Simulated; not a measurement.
# Deformation potentials of WSe2 (P6_3/mmc) by GW, part 2 of 4

Does the cheap functional get the change of gap under strain right for WSe2 (P6_3/mmc)?

A semilocal functional, HSE06 and G0W0, plane waves, PAW. Known limits of the many-body steps: not at the basis limit; no spin-orbit coupling; coarse k mesh.

So far. Step 3 (Unstrained: PBE): The gap is indirect, with the least direct gap 0.58 eV higher. Step 4 (Unstrained: G0W0): The gap on the mesh goes from 0.97 eV to 1.26 eV, a correction of +0.29 eV. Between the two edge states, bare exchange in place of the xc potential would open the gap by 4.34 eV, and correlation takes back 4.04 eV.

The database entry behind the starting cell differs from later determinations by our own check (a about 0.2 % long), so it need not match the best structure at ambient conditions.

### Step 5. Unstrained: HSE06

The screened hybrid is the usual rung above semilocal functionals: a quarter of exact exchange, cut off beyond a few ångström.

This step: DFT, HSE06, plane waves, PAW; PAW set soft_1.

Input file input.yaml:

```yaml
crystal:
  lattice:
    - [3.29, 0.0, 0.0]
    - [-1.645, 2.8492235785, 0.0]
    - [0.0, 0.0, 12.97]
  atoms:
    - { symbol: W, position: [0.3333333333, 0.6666666667, 0.25] }
    - { symbol: W, position: [0.6666666667, 0.3333333333, 0.75] }
    - { symbol: Se, position: [0.3333333333, 0.6666666667, 0.6202896908] }
    - { symbol: Se, position: [0.6666666667, 0.3333333333, 0.1202896908] }
    - { symbol: Se, position: [0.3333333333, 0.6666666667, 0.8797103092] }
    - { symbol: Se, position: [0.6666666667, 0.3333333333, 0.3797103092] }
kpoints:
  mp_grid: { grid: [6, 6, 2] }
  band_path:
    path:
      - [0.0, 0.0, 0.0]
      - [0.5, 0.0, 0.0]
      - [0.33333333, 0.33333333, 0.0]
      - [0.0, 0.0, 0.5]
      - [0.5, 0.0, 0.5]
      - [0.33333333, 0.33333333, 0.5]
      - [0.1666666667, 0.1666666667, 0.0]
    npoints: 1
hamiltonian:
  xc: hse06
  pseudopotentials: { kind: paw, paw: { folder: soft_1 } }
scf:
  occupations: { method: fixed }
  n_extra_bands: 6
output:
  eigenvalues: true
```

The run is started by

```bash
$ dft run input.yaml --threads 3 --pin off --max-ram 92160MiB --backend cuda --events-out ev --progress --plain --runs-dir out --devices 1 --max-vram 13GiB
```

Numbers of over 12 decimals in the logs are rounded to 6 here.

The program printed:

```text
[...]
GPUs: using 1 of 1 available (devices: 1).
[...]
davidson cushion auto → on  (no smearing: the cushion is to keep the highest requested band from converging to the state above it; pin scf.eigensolver.cushion to override)
[...]
GPU FFT provider: cuFFT
GPU libraries: cuBLAS 13.8.2, cuFFT 12.4.0, cuSOLVER 12.3.4
Crystal: 6 atoms, lattice volume = 121.580 Å³
Basis set: ecut = 420 eV, 2419 PW (Γ)
Bands: 52, of which v1, the nominal top of the filled ones, is band 46 counted from 1 (45 counted from 0)
Symmetry: 24 space group operations
[...]
k-points: 14 of 72
[...]
GPU buffer pool allocated for 51840 grid points (all kernels)
[...]
SCF iter   1: F=—  HF=-42652.209513 eV  |F-HF|=—  |Δ(HF+E_count)|=         —  Δρ=3.49e-2  dr2=4.67e0  ethr=1.00e-1  ⟨swp⟩=3.9  Hψ=1988  notcnv=0
[...]
hybrid outer 2: dexx = +3.850e-6 eV, tail = 1.50e-7 eV, Δε = 2.23e-3 eV (about 1.05e-4 eV left of the loop's levels)
[...]
hybrid SCF converged: 2 outer / 10 inner (+6 warm-up), last move |dexx| = 3.85e-6 eV, tail = 1.50e-7 eV
Stability not checked: this state was not tested for a lower state beside it, because the functional holds exact exchange (a hybrid, or Hartree-Fock), whose exchange loop this test does not read (fock_operator; see scf.lower_state_search)
Free energy (F): -42659.263251 eV
Frozen-core exchange: fock
[...]
Internal energy: -42659.263251 eV  (E = F + TS)
E sigma→0 (E₀):  -42659.263251 eV
Fermi energy:    12.236441 eV
[...]
--- Band table (eV; the first three rows and the last of 14) ---
  k-point 0: bands = [... 42 lower, 10.6079, 10.9486, 11.0007, 12.2364, 15.5213, 15.5213, 15.5687, 15.5687, ... 2 higher]
  k-point 1: bands = [... 42 lower, 10.5745, 10.5745, 11.9742, 11.9742, 15.5200, 15.5200, 15.5200, 15.5200, ... 2 higher]
  k-point 2: bands = [... 42 lower, 10.1459, 10.9619, 11.0118, 11.4936, 14.4350, 15.0534, 15.0658, 15.1355, ... 2 higher]
  k-point 13: bands = [... 42 lower, 9.1094, 9.1094, 11.9044, 11.9044, 14.0622, 14.0622, 15.2769, 15.2769, ... 2 higher]
```

Run time: 26 s. Hardware: 1 × NVIDIA H100 80GB HBM3 (shared by 6 runs) with 3 threads of AMD EPYC 7R13 (Zen 3), shared host; peak memory 1.5 GiB.

This step gave:

```yaml
gap: 1.434 eV
valence_top_at: Γ
conduction_bottom_at: k = (0.167, 0.167, 0.000)
least_direct_gap: 2.004 eV
exact_exchange_fraction: 0.25
```

The gap stands +0.47 eV against PBE.

### Step 6. Hydrostatic -4.0 %: relaxing the ions

This step: DFT, PBE, plane waves, PAW; PAW set soft_1.

The cell differs from the one that the last finished run ended in (a 3.290 → 3.158 Å, b 3.290 → 3.158 Å, c 12.970 → 12.451 Å).

Input file input.yaml:

```yaml
crystal:
  lattice:
    - [3.1584, 0.0, 0.0]
    - [-1.5792, 2.7352546353, 0.0]
    - [0.0, 0.0, 12.4512]
  atoms:
    - { symbol: W, position: [0.3333333333, 0.6666666667, 0.25] }
    - { symbol: W, position: [0.6666666667, 0.3333333333, 0.75] }
    - { symbol: Se, position: [0.3333333333, 0.6666666667, 0.6202896908] }
    - { symbol: Se, position: [0.6666666667, 0.3333333333, 0.1202896908] }
    - { symbol: Se, position: [0.3333333333, 0.6666666667, 0.8797103092] }
    - { symbol: Se, position: [0.6666666667, 0.3333333333, 0.3797103092] }
kpoints:
  mp_grid: { grid: [9, 9, 2] }
hamiltonian:
  xc: pbe
  pseudopotentials: { kind: paw, paw: { folder: soft_1 } }
scf:
  occupations: { method: fermi_dirac, width: 0.02 }
relax:
  f_tol: 0.01
```

The program printed:

```text
GPUs: using 1 of 1 available (devices: 1).
[...]
GPU FFT provider: cuFFT
GPU libraries: cuBLAS 13.8.2, cuFFT 12.4.0, cuSOLVER 12.3.4
Crystal: 6 atoms, lattice volume = 107.566 Å³
Basis set: ecut = 420 eV, 2069 PW (Γ), exchange–correlation on 48×48×180 points (8 copies of the dense FFT grid, shifted against one another)
Bands: 56, of which v1, the nominal top of the filled ones, is band 46 counted from 1 (45 counted from 0)
[...]
--- Relaxed structure (5 steps of the walk, 5 accepted, 0 SCFs on fresh bases) ---
  F+E_penalty+E_count = -42650.76242303 eV   max|allowed force component| = 5.613e-3 eV/Å
  atoms:
    - { symbol: W, position: [0.333333, 0.666667, 0.250000] }
    - { symbol: W, position: [0.666667, 0.333333, 0.750000] }
    - { symbol: Se, position: [0.333333, 0.666667, 0.611897] }
    - { symbol: Se, position: [0.666667, 0.333333, 0.111897] }
    - { symbol: Se, position: [0.333333, 0.666667, 0.888103] }
    - { symbol: Se, position: [0.666667, 0.333333, 0.388103] }
[key lines of the parts left out:]
SCF converged after 4 iterations
Free energy (F): -42650.762423 eV
Fermi energy:    15.169093 eV
```

The job ended after 7.6 s (1 × NVIDIA H100 80GB HBM3 (shared by 6 runs) with 3 threads; peak memory 0.97 GiB).

Relaxation path:

| step | energy less that of the first step (eV) | largest force component (eV/Å) |
| --- | --- | --- |
| 1 | 0.0000 | 2.3686 |
| 2 | -0.1890 | 1.6068 |
| 3 | -0.4714 | 0.2574 |
| 4 | -0.4779 | 0.0055 |
| 5 | -0.4779 | 0.0056 |

Forces are held to the 24 operations that the run works with; a distortion that breaks them can't arise in this run.

The atoms that moved most (Å):

| atom | dx | dy | dz | length |
| --- | --- | --- | --- | --- |
| Se3 | 0.000 | 0.000 | -0.104 | 0.104 |
| Se5 | 0.000 | 0.000 | 0.104 | 0.104 |
| Se6 | 0.000 | 0.000 | 0.104 | 0.104 |
| Se4 | 0.000 | 0.000 | -0.104 | 0.104 |

The relaxed structure:

```xyz
6
Lattice="3.1584 0.0000 0.0000 -1.5792 2.7353 0.0000 0.0000 0.0000 12.4512" Properties=species:S:1:pos:R:3 pbc="T T T"
W     0.0000    1.8235    3.1128
W     1.5792    0.9118    9.3384
Se    0.0000    1.8235    7.6189
Se    1.5792    0.9118    1.3933
Se    0.0000    1.8235   11.0579
Se    1.5792    0.9118    4.8323
```

### Step 7. Hydrostatic -4.0 %: PBE

Input file input.yaml:

```yaml
crystal:
  lattice:
    - [3.1584, 0.0, 0.0]
    - [-1.5792, 2.7352546353, 0.0]
    - [0.0, 0.0, 12.4512]
  atoms:
    - { symbol: W, position: [0.3333333333, 0.6666666667, 0.25] }
    - { symbol: W, position: [0.6666666667, 0.3333333333, 0.75] }
    - { symbol: Se, position: [0.3333333333, 0.6666666667, 0.6118974761] }
    - { symbol: Se, position: [0.6666666667, 0.3333333333, 0.1118974761] }
    - { symbol: Se, position: [0.3333333333, 0.6666666667, 0.8881025239] }
    - { symbol: Se, position: [0.6666666667, 0.3333333333, 0.3881025239] }
kpoints:
  mp_grid: { grid: [12, 12, 2] }
  band_path:
    path:
      - [0.0, 0.0, 0.0]
      - [0.5, 0.0, 0.0]
      - [0.33333333, 0.33333333, 0.0]
      - [0.0, 0.0, 0.5]
      - [0.5, 0.0, 0.5]
      - [0.33333333, 0.33333333, 0.5]
      - [0.1666666667, 0.1666666667, 0.0]
    npoints: 1
hamiltonian:
  xc: pbe
  pseudopotentials: { kind: paw, paw: { folder: soft_1 } }
scf:
  occupations: { method: fermi_dirac, width: 0.02 }
  n_extra_bands: 6
output:
  eigenvalues: true
  forces: true
  stress: true
  write_density: true
  write_potential: true
  elf: true
  volumetric_format: npy
```

The program printed:

```text
[...]
GPUs: using 1 of 1 available (devices: 1).
[...]
GPU FFT provider: cuFFT
GPU libraries: cuBLAS 13.8.2, cuFFT 12.4.0, cuSOLVER 12.3.4
Crystal: 6 atoms, lattice volume = 107.566 Å³
Basis set: ecut = 420 eV, 2069 PW (Γ), exchange–correlation on 48×48×180 points (8 copies of the dense FFT grid, shifted against one another)
[...]
k-point 0: bands = [... 42 lower, 13.7403, 13.7403, 13.9592, 14.7608, 17.7249, 17.7249, 17.7996, 17.7996, ... 2 higher]
  k-point 1: bands = [... 42 lower, 13.6863, 13.6863, 14.5469, 14.5469, 17.7631, 17.7631, 17.7631, 17.7631, ... 2 higher]
  k-point 2: bands = [... 42 lower, 13.5373, 13.5952, 14.1773, 14.5729, 17.4332, 17.5371, 17.5689, 17.6263, ... 2 higher]
  k-point 37: bands = [... 42 lower, 11.7512, 11.7512, 14.4100, 14.4100, 16.7412, 16.7412, 16.9392, 16.9392, ... 2 higher]
[key lines of the parts left out:]
SCF converged after 9 iterations
Free energy (F): -42650.762729 eV
Fermi energy:    15.106905 eV
P = ⅓ Tr σ = 14.0015 GPa (140.015 kbar)
```

The job ended after 8.8 s (1 × NVIDIA H100 80GB HBM3 (shared by 6 runs) with 3 threads; peak memory 0.98 GiB; 6.5 s of CPU time).

This step gave:

| Quantity | Value |
| --- | --- |
| pressure | 14.00 GPa |
| gap | 0.7249 eV |
| valence top at | Γ |
| conduction bottom at | k = (0.167, 0.167, 0.000) |
| least direct gap | 1.395 eV |

The gap is indirect, with the least direct gap 0.67 eV higher. The pressure of 14 GPa says that this functional would expand the cell; it is kept.

### Step 8. Hydrostatic -4.0 %: G0W0

This step: G0W0 on PBE, plane waves, PAW; PAW set soft_1.

input.yaml, the sections that differ from step 7:

```yaml
kpoints:
  mp_grid: { grid: [6, 6, 2] }
scf:
  occupations: { method: fixed }
gw:
  n_empty_bands: 457
  ecut_chi: 140
  qp_bands: [v2, c2]
  qp_kpoints: band_edges
  screening: { model: contour_deformation }
# crystal, hamiltonian: as in step 7
# output: removed
```

The program printed:

```text
GPUs: using 1 of 1 available (devices: 1).
[...]
GPU FFT provider: cuFFT
GPU libraries: cuBLAS 13.8.2, cuFFT 12.4.0, cuSOLVER 12.3.4
Crystal: 6 atoms, lattice volume = 107.566 Å³
Basis set: ecut = 420 eV, 2069 PW (Γ)
Bands: 56, of which v1, the nominal top of the filled ones, is band 46 counted from 1 (45 counted from 0)
Symmetry: 24 space group operations
[...]
k-points: 14 of 72
[...]
1    48     17.7636   -14.0802    -4.1823   -18.3631  0.7595    17.8643    17.8641  root
[...]
13    45     14.4120   -18.1996     0.5433   -17.3808  0.7639    14.1356    14.1364  root
    13    46     14.4120   -18.1996     0.5433   -17.3808  0.7639    14.1356    14.1364  root
    13    47     16.7424   -15.7776    -4.2358   -20.1684  0.7550    16.8978    16.8975  root
    13    48     16.7424   -15.7776    -4.2358   -20.1684  0.7550    16.8978    16.8975  root
[key lines of the parts left out:]
SCF converged after 9 iterations
Free energy (F): -42650.759481 eV
Fermi energy:    14.760975 eV
```

It took 65 s on 1 × NVIDIA H100 80GB HBM3 (shared by 6 runs) with 3 threads; peak memory 1.8 GiB.

Numbers from this step:

| Quantity | Value |
| --- | --- |
| bands summed | 503 |
| RPA ε∞ on this mesh (eigenvalues) | 11.05, 15.88, 15.88 |
| plane waves in the screening matrix | 367 |
| G0W0 gap on the mesh | 0.9988 eV |
| k of the valence top | 0, 0, 0 |
| k of the conduction bottom | 0.1667, 0.1667, 0 |
| starting gap on the mesh | 0.7258 eV |
| least direct G0W0 gap on the computed points | 1.705 eV |

The gap on the mesh goes from 0.73 eV to 1.00 eV, a correction of +0.27 eV. Between the two edge states, bare exchange in place of the xc potential would open the gap by 4.20 eV, and correlation takes back 3.93 eV.

### Step 9. Hydrostatic -4.0 %: HSE06

This step: DFT, HSE06, plane waves, PAW; PAW set soft_1.

Edit input.yaml of step 8 so:

```diff
@@ -14,4 +14,14 @@
   mp_grid: { grid: [6, 6, 2] }
+  band_path:
+    path:
+      - [0.0, 0.0, 0.0]
+      - [0.5, 0.0, 0.0]
+      - [0.33333333, 0.33333333, 0.0]
+      - [0.0, 0.0, 0.5]
+      - [0.5, 0.0, 0.5]
+      - [0.33333333, 0.33333333, 0.5]
+      - [0.1666666667, 0.1666666667, 0.0]
+    npoints: 1
 hamiltonian:
-  xc: pbe
+  xc: hse06
   pseudopotentials: { kind: paw, paw: { folder: soft_1 } }
@@ -19,7 +29,4 @@
   occupations: { method: fixed }
-gw:
-  n_empty_bands: 457
-  ecut_chi: 140
-  qp_bands: [v2, c2]
-  qp_kpoints: band_edges
-  screening: { model: contour_deformation }
+  n_extra_bands: 6
+output:
+  eigenvalues: true
```

The program printed:

```text
[...]
GPUs: using 1 of 1 available (devices: 1).
[...]
GPU FFT provider: cuFFT
GPU libraries: cuBLAS 13.8.2, cuFFT 12.4.0, cuSOLVER 12.3.4
Crystal: 6 atoms, lattice volume = 107.566 Å³
Basis set: ecut = 420 eV, 2069 PW (Γ)
Bands: 52, of which v1, the nominal top of the filled ones, is band 46 counted from 1 (45 counted from 0)
Symmetry: 24 space group operations
[...]
k-points: 14 of 72
[...]
Fermi energy:    14.457727 eV
[...]
--- Band table (eV; the first three rows and the last of 14) ---
  k-point 0: bands = [... 42 lower, 13.2819, 13.2819, 13.4361, 14.4577, 18.0205, 18.0205, 18.1324, 18.1324, ... 2 higher]
  k-point 1: bands = [... 42 lower, 13.2186, 13.2186, 14.1834, 14.1834, 18.0805, 18.0805, 18.0805, 18.0805, ... 2 higher]
  k-point 2: bands = [... 42 lower, 12.5235, 12.7801, 13.3194, 13.6004, 16.7633, 17.4027, 17.4283, 17.6529, ... 2 higher]
  k-point 13: bands = [... 42 lower, 11.0211, 11.0211, 14.0456, 14.0456, 16.9399, 16.9399, 17.2085, 17.2085, ... 2 higher]
[key lines of the parts left out:]
Free energy (F): -42658.736351 eV
```

Wall time 34 s (1 × NVIDIA H100 80GB HBM3 (shared by 6 runs) with 3 threads); peak memory 1.5 GiB; 54 s of CPU time.

Numbers from this step:

```
gap                  : 1.148 eV
valence top at       : Γ
conduction bottom at : k = (0.167, 0.167, 0.000)
least direct gap     : 1.941 eV
```

The gap stands +0.42 eV against PBE.

### Step 10. Hydrostatic -0.5 %: relaxing the ions

This step: DFT, PBE, plane waves, PAW; PAW set soft_1.

The cell differs from the one that the last finished run ended in (a 3.158 → 3.274 Å, b 3.158 → 3.274 Å, c 12.451 → 12.905 Å).

Input file input.yaml:

```yaml
crystal:
  lattice:
    - [3.27355, 0.0, 0.0]
    - [-1.636775, 2.8349774606, 0.0]
    - [0.0, 0.0, 12.90515]
  atoms:
    - { symbol: W, position: [0.3333333333, 0.6666666667, 0.25] }
    - { symbol: W, position: [0.6666666667, 0.3333333333, 0.75] }
    - { symbol: Se, position: [0.3333333333, 0.6666666667, 0.6202896908] }
    - { symbol: Se, position: [0.6666666667, 0.3333333333, 0.1202896908] }
    - { symbol: Se, position: [0.3333333333, 0.6666666667, 0.8797103092] }
    - { symbol: Se, position: [0.6666666667, 0.3333333333, 0.3797103092] }
kpoints:
  mp_grid: { grid: [9, 9, 2] }
hamiltonian:
  xc: pbe
  pseudopotentials: { kind: paw, paw: { folder: soft_1 } }
scf:
  occupations: { method: fermi_dirac, width: 0.02 }
relax:
  f_tol: 0.01
```

The program printed:

```text
GPUs: using 1 of 1 available (devices: 1).
[...]
GPU FFT provider: cuFFT
GPU libraries: cuBLAS 13.8.2, cuFFT 12.4.0, cuSOLVER 12.3.4
Crystal: 6 atoms, lattice volume = 119.765 Å³
Basis set: ecut = 420 eV, 2371 PW (Γ), exchange–correlation on 48×48×180 points (8 copies of the dense FFT grid, shifted against one another)
Bands: 56, of which v1, the nominal top of the filled ones, is band 46 counted from 1 (45 counted from 0)
[...]
--- Relaxed structure (3 steps of the walk, 2 accepted, 0 SCFs on fresh bases) ---
  F+E_penalty+E_count = -42651.40709128 eV   max|allowed force component| = 4.212e-3 eV/Å
  atoms:
    - { symbol: W, position: [0.333333, 0.666667, 0.250000] }
    - { symbol: W, position: [0.666667, 0.333333, 0.750000] }
    - { symbol: Se, position: [0.333333, 0.666667, 0.619252] }
    - { symbol: Se, position: [0.666667, 0.333333, 0.119252] }
    - { symbol: Se, position: [0.333333, 0.666667, 0.880748] }
    - { symbol: Se, position: [0.666667, 0.333333, 0.380748] }
[key lines of the parts left out:]
SCF converged after 7 iterations
Free energy (F): -42651.407091 eV
Fermi energy:    13.306157 eV
```

It took 10 s on 1 × NVIDIA H100 80GB HBM3 (shared by 6 runs) with 3 threads; peak memory 0.98 GiB; 7.9 s of CPU time.

Relaxation path:

| step | energy less that of the first step (eV) | largest force component (eV/Å) |
| --- | --- | --- |
| 1 | 0.0000 | 0.2506 |
| 2 | 0.0047 | 0.3180 |
| 3 | -0.0068 | 0.0042 |

Relaxation step 2 was tried and not accepted.

The run keeps the 24 symmetry operations that it works with, so distortions that break them were not tested.

The atoms that moved most (Å):

| atom | dx | dy | dz | length |
| --- | --- | --- | --- | --- |
| Se5 | 0.000 | 0.000 | 0.013 | 0.013 |
| Se6 | 0.000 | 0.000 | 0.013 | 0.013 |
| Se4 | 0.000 | 0.000 | -0.013 | 0.013 |
| Se3 | 0.000 | 0.000 | -0.013 | 0.013 |

Final coordinates:

```xyz
6
Lattice="3.2736 0.0000 0.0000 -1.6368 2.8350 0.0000 0.0000 0.0000 12.9052" Properties=species:S:1:pos:R:3 pbc="T T T"
W     0.0000    1.8900    3.2263
W     1.6368    0.9450    9.6789
Se    0.0000    1.8900    7.9915
Se    1.6368    0.9450    1.5390
Se    0.0000    1.8900   11.3662
Se    1.6368    0.9450    4.9136
```

### Step 11. Hydrostatic -0.5 %: PBE

Input file input.yaml:

```yaml
crystal:
  lattice:
    - [3.27355, 0.0, 0.0]
    - [-1.636775, 2.8349774606, 0.0]
    - [0.0, 0.0, 12.90515]
  atoms:
    - { symbol: W, position: [0.3333333333, 0.6666666667, 0.25] }
    - { symbol: W, position: [0.6666666667, 0.3333333333, 0.75] }
    - { symbol: Se, position: [0.3333333333, 0.6666666667, 0.6192521705] }
    - { symbol: Se, position: [0.6666666667, 0.3333333333, 0.1192521705] }
    - { symbol: Se, position: [0.3333333333, 0.6666666667, 0.8807478295] }
    - { symbol: Se, position: [0.6666666667, 0.3333333333, 0.3807478295] }
kpoints:
  mp_grid: { grid: [12, 12, 2] }
  band_path:
    path:
      - [0.0, 0.0, 0.0]
      - [0.5, 0.0, 0.0]
      - [0.33333333, 0.33333333, 0.0]
      - [0.0, 0.0, 0.5]
      - [0.5, 0.0, 0.5]
      - [0.33333333, 0.33333333, 0.5]
      - [0.1666666667, 0.1666666667, 0.0]
    npoints: 1
hamiltonian:
  xc: pbe
  pseudopotentials: { kind: paw, paw: { folder: soft_1 } }
scf:
  occupations: { method: fermi_dirac, width: 0.02 }
  n_extra_bands: 6
output:
  eigenvalues: true
  forces: true
  stress: true
```

The program printed:

```text
[...]
GPUs: using 1 of 1 available (devices: 1).
[...]
GPU FFT provider: cuFFT
GPU libraries: cuBLAS 13.8.2, cuFFT 12.4.0, cuSOLVER 12.3.4
Crystal: 6 atoms, lattice volume = 119.765 Å³
Basis set: ecut = 420 eV, 2371 PW (Γ), exchange–correlation on 48×48×180 points (8 copies of the dense FFT grid, shifted against one another)
[...]
k-point 0: bands = [... 42 lower, 11.4196, 11.6380, 11.7843, 12.8097, 15.5108, 15.5108, 15.5645, 15.5645, ... 2 higher]
  k-point 1: bands = [... 42 lower, 11.3883, 11.3883, 12.5927, 12.5927, 15.5122, 15.5122, 15.5122, 15.5122, ... 2 higher]
  k-point 2: bands = [... 42 lower, 11.3374, 11.6700, 11.9818, 12.6384, 15.2531, 15.3195, 15.3618, 15.3942, ... 2 higher]
  k-point 37: bands = [... 42 lower, 10.0485, 10.0485, 12.5017, 12.5017, 14.2601, 14.2601, 15.2001, 15.2001, ... 2 higher]
[key lines of the parts left out:]
SCF converged after 9 iterations
Free energy (F): -42651.407347 eV
Fermi energy:    13.262232 eV
P = ⅓ Tr σ = 3.9740 GPa (39.740 kbar)
```

It took 10 s on 1 × NVIDIA H100 80GB HBM3 (shared by 6 runs) with 3 threads; peak memory 0.93 GiB.

Numbers from this step:

```yaml
pressure: 3.974 GPa
gap: 0.9409 eV
valence_top_at: Γ
conduction_bottom_at: k = (0.167, 0.167, 0.000)
least_direct_gap: 1.598 eV
```

The gap is indirect, with the least direct gap 0.66 eV higher.

(Continued in part 3 of 4.)

[Paths, hosts, dates, memory and timing lines, banners, echoed tables and standing remarks are left out of the program output.]

[Logs are printed without paths, hosts, clocks, repeated set-up lines and the standing remarks that a program may print on its own settings, such as how far it seeks lower states.]

[Runs of the session that timed out or met a known fault of the program may be left out.]

[Cells called generated may have been cut or substituted from an entry of the Crystallography Open Database or the Materials Project.]

[Hosts, paths, dates, database ids (printed as entryN), source tags and the programs' standing remarks are cut or masked in the printed files.]
